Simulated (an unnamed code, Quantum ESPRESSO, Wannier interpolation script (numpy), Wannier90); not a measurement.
# Spin Hall response of Sn, part 2 of 2

Aim: the intrinsic spin Hall conductivity of Sn and its change with filling.

unnamed code; PBE, plane waves, spinors with spin–orbit coupling; Wannier interpolation.

So far. Step 2 (SCF on spinors): The run, held to time reversal, converged; its Fermi energy lies at 7.95 eV on this program's zero. Step 3 (The Wannier set): The run wrote the overlaps, projections and energies for the next step.

The database entry behind the starting cell differs from later determinations by our own check (about 0.3 % short, nanocrystals), so it need not match the best structure at ambient conditions.

**5. A variant**

Level of this step: Wannier interpolation of PBE plane-wave DFT on spinors with spin-orbit coupling, PAW potentials; rigid bands, intrinsic parts (Wannier interpolation script (numpy)).

One choice of the model is changed to see whether the results hang on it: neither subspace iterations nor spread descent (projections alone).

berry.in reads:

```
seed = w
model = projections
fermi_energy = 7.95181
temperature = 300
threads = 2
electrons = 8
meshes = 28 28 28  56 56 56
reduce_mesh = true
outer_window = -2.85 18.86
frozen_window = -2.85 10.18
start = atomic
broadening = 0.1
spread_steps = 0
subspace_iterations = 0
bands_file = bands.tsv
path = 0 0 0  0.5 0 0.5  0.625 0.25 0.625  0.375 0.375 0.75  0 0 0  0.5 0.5 0.5
check_window = 1.5
```

Run with:

```sh
python berry.py berry.in
```

The log of the run:

```text
Wannier interpolation of Berry-phase quantities

 bands 50, functions 16, k-points 64 (4 4 4), neighbours 8
 states in the outer window: 24 to 28; frozen: 8 to 12
 subspace: Omega_I = 30.2770 A^2 [...]; least singular value of the projections 3.84e-01; [...]; share on the trial orbitals 0.9934
 total spread 46.2661 A^2
   n      centre (A)                     spread (A^2)
   1    0.0000    0.0000    0.0000     2.3003
   2    0.0000    0.0000    0.0000     2.3003
   3    1.6167    1.6167    1.6167     2.3003
   4    1.6167    1.6167    1.6167     2.3003
   5    0.0000    0.0000    0.0000     3.0888
   6    0.0000    0.0000    0.0000     3.0888
[...]
sums are averaged over 96 operations of the point group (48 with time reversal)
 Fermi level of the model for 8 electrons at 300 K: 8.1454 eV (+194 meV from the typed one)

 bands on the path within 1.5 eV of the Fermi level: miss against the run's own, r.m.s. 60.3 meV, largest 391 meV (562 levels)
 model ready after 2 s

 anomalous Hall conductivity at the Fermi level (S/cm)
   mesh            T = 0: yz          zx          xy    |  T: yz          zx          xy       seconds   points summed
   28   28   28          0.0         0.0         0.0  |         0.0         0.0         0.0      11.8     21952
   56   56   56          0.0         0.0         0.0  |         0.0         0.0         0.0       3.0      6656
 mesh 28 28 28: spin Hall z:xy x:yz y:zx      80.0      80.0      80.0; orbital   -1131.7   -1131.7   -1131.7; Nernst   0.000   0.000   0.000
 mesh 56 56 56: spin Hall z:xy x:yz y:zx      79.4      79.4      79.4; orbital   -1133.7   -1133.7   -1133.7; Nernst   0.000   0.000   0.000
 largest part removed by the averaging on the shifted mesh 28 28 28 (noise of model and mesh): ahc 0, shc 1, ohc 3

 at the Fermi level, T = 300 K: states below 8.001, density of states 0.104 /eV a cell
[...]
plasma energies xx yy zz (eV):    1.232    1.232    1.232
[...]
spin Hall conductivity ((hbar/e) S/cm); rows current, columns field
   x         0.0        0.0        0.0
             0.0        0.0       79.4
             0.0      -79.4        0.0
   y         0.0        0.0      -79.4
             0.0        0.0        0.0
            79.4        0.0        0.0
   z         0.0       79.4        0.0
           -79.4        0.0        0.0
             0.0        0.0        0.0
 orbital (atom-centred) Hall conductivity ((hbar/e) S/cm); rows current, columns field
   x         0.0        0.0        0.0
             0.0        0.0    -1133.7
             0.0     1133.7        0.0
   y         0.0        0.0     1133.7
             0.0        0.0        0.0
         -1133.7        0.0        0.0
   z         0.0    -1133.7        0.0
          1133.7        0.0        0.0
             0.0        0.0        0.0
[...]
done after 17 s
```

Elapsed: 18 s, on 2 threads of Intel Xeon at 2.70GHz, shared host; peak memory 0.15 GiB; 29 s of CPU time.

Numbers from this step:

```
gauge-invariant spread                             : 30.28 Å²
miss along the path near the Fermi energy, r.m.s.  : 0.06032 eV
miss along the path near the Fermi energy, largest : 0.3911 eV
total spread                                       : 46.27 Å²
```

The miss along the path goes from 63 to 60 meV r.m.s. That is beyond the limits, so its sums don't count.

**6. Another try**

The frozen window is ended under the Fermi energy on purpose, to show what it protects.

Changes to berry.in since step 5:

```diff
@@ -9,7 +9,7 @@
 outer_window = -2.85 18.86
-frozen_window = -2.85 10.18
+subspace_iterations = 15
+spread_steps = 150
 start = atomic
 broadening = 0.1
-spread_steps = 0
-subspace_iterations = 0
+frozen_window = -2.85 7.45
 bands_file = bands.tsv
```

Run with:

```sh
python berry.py berry.in
```

The log of the run:

```text
Wannier interpolation of Berry-phase quantities

 bands 50, functions 16, k-points 64 (4 4 4), neighbours 8
 states in the outer window: 24 to 28; frozen: 4 to 8
 subspace: Omega_I = 25.8792 A^2 after 15 iterations; least singular value of the projections 3.62e-01; spread descent 13 steps; share on the trial orbitals 0.9888
 total spread 39.1087 A^2
   n      centre (A)                     spread (A^2)
   1    0.0000    0.0000    0.0000     1.6472
   2    0.0000    0.0000    0.0000     1.6472
   3    1.6167    1.6167    1.6167     1.6472
   4    1.6167    1.6167    1.6167     1.6472
   5    0.0000    0.0000    0.0000     2.7100
   6    0.0000    0.0000    0.0000     2.7100
[...]
sums are averaged over 96 operations of the point group (48 with time reversal)
 Fermi level of the model for 8 electrons at 300 K: 8.3929 eV (+441 meV from the typed one)

 bands on the path within 1.5 eV of the Fermi level: miss against the run's own, r.m.s. 458.2 meV, largest 1106 meV (504 levels)
 model ready after 3 s

 anomalous Hall conductivity at the Fermi level (S/cm)
   mesh            T = 0: yz          zx          xy    |  T: yz          zx          xy       seconds   points summed
   28   28   28          0.0         0.0         0.0  |         0.0         0.0         0.0      12.0     21952
   56   56   56          0.0         0.0         0.0  |         0.0         0.0         0.0       4.4      6656
 mesh 28 28 28: spin Hall z:xy x:yz y:zx      39.8      39.8      39.8; orbital   -1042.7   -1042.7   -1042.7; Nernst   0.000   0.000   0.000
 mesh 56 56 56: spin Hall z:xy x:yz y:zx      39.1      39.1      39.1; orbital   -1044.2   -1044.2   -1044.2; Nernst   0.000   0.000   0.000
 largest part removed by the averaging on the shifted mesh 28 28 28 (noise of model and mesh): ahc 0, shc 3, ohc 6

 at the Fermi level, T = 300 K: states below 8.000, density of states 0.031 /eV a cell
[...]
plasma energies xx yy zz (eV):    0.421    0.421    0.421
[...]
spin Hall conductivity ((hbar/e) S/cm); rows current, columns field
   x         0.0        0.0        0.0
             0.0        0.0       39.1
             0.0      -39.1        0.0
   y         0.0        0.0      -39.1
             0.0        0.0        0.0
            39.1        0.0        0.0
   z         0.0       39.1        0.0
           -39.1        0.0        0.0
             0.0        0.0        0.0
 orbital (atom-centred) Hall conductivity ((hbar/e) S/cm); rows current, columns field
   x         0.0        0.0        0.0
             0.0        0.0    -1044.2
             0.0     1044.2        0.0
   y         0.0        0.0     1044.2
             0.0        0.0        0.0
         -1044.2        0.0        0.0
   z         0.0    -1044.2        0.0
          1044.2        0.0        0.0
             0.0        0.0        0.0
[...]
done after 19 s
```

Wall time 20 s (2 threads); peak memory 0.15 GiB.

This step gave:

- gauge-invariant spread: 25.88 Å²
- miss along the path near the Fermi energy, r.m.s.: 0.4582 eV
- miss along the path near the Fermi energy, largest: 1.106 eV
- total spread: 39.11 Å²

The miss along the path goes from 63 to 458 meV r.m.s. This model isn't held to the run's states at the Fermi energy, so its sums don't count.

**7. Summary of results**

```json
{
 "Hall conductivities": "none obtained"
}
```

What this shows: No Hall value is taken from this chain: the model missed its limits, as told above.

[Logs and program files are shortened in this print: banners, set-up blocks, solver, clock and traceback lines can be left out without a mark of their own.]

[Logs are printed without paths, hosts, clocks, repeated set-up lines and the standing remarks that a program may print on its own settings, such as how far it seeks lower states.]

[Hosts, paths, dates, database ids (printed as entryN), source tags and the programs' standing remarks are cut or masked in the printed files.]

[Where a cell is said to come from a database of computed structures, the database is the Materials Project.]

[Lattice constants of own cells that a recipe calls measured were typed without a cited source.]

[This study's Quantum ESPRESSO runs used version 7.5.]
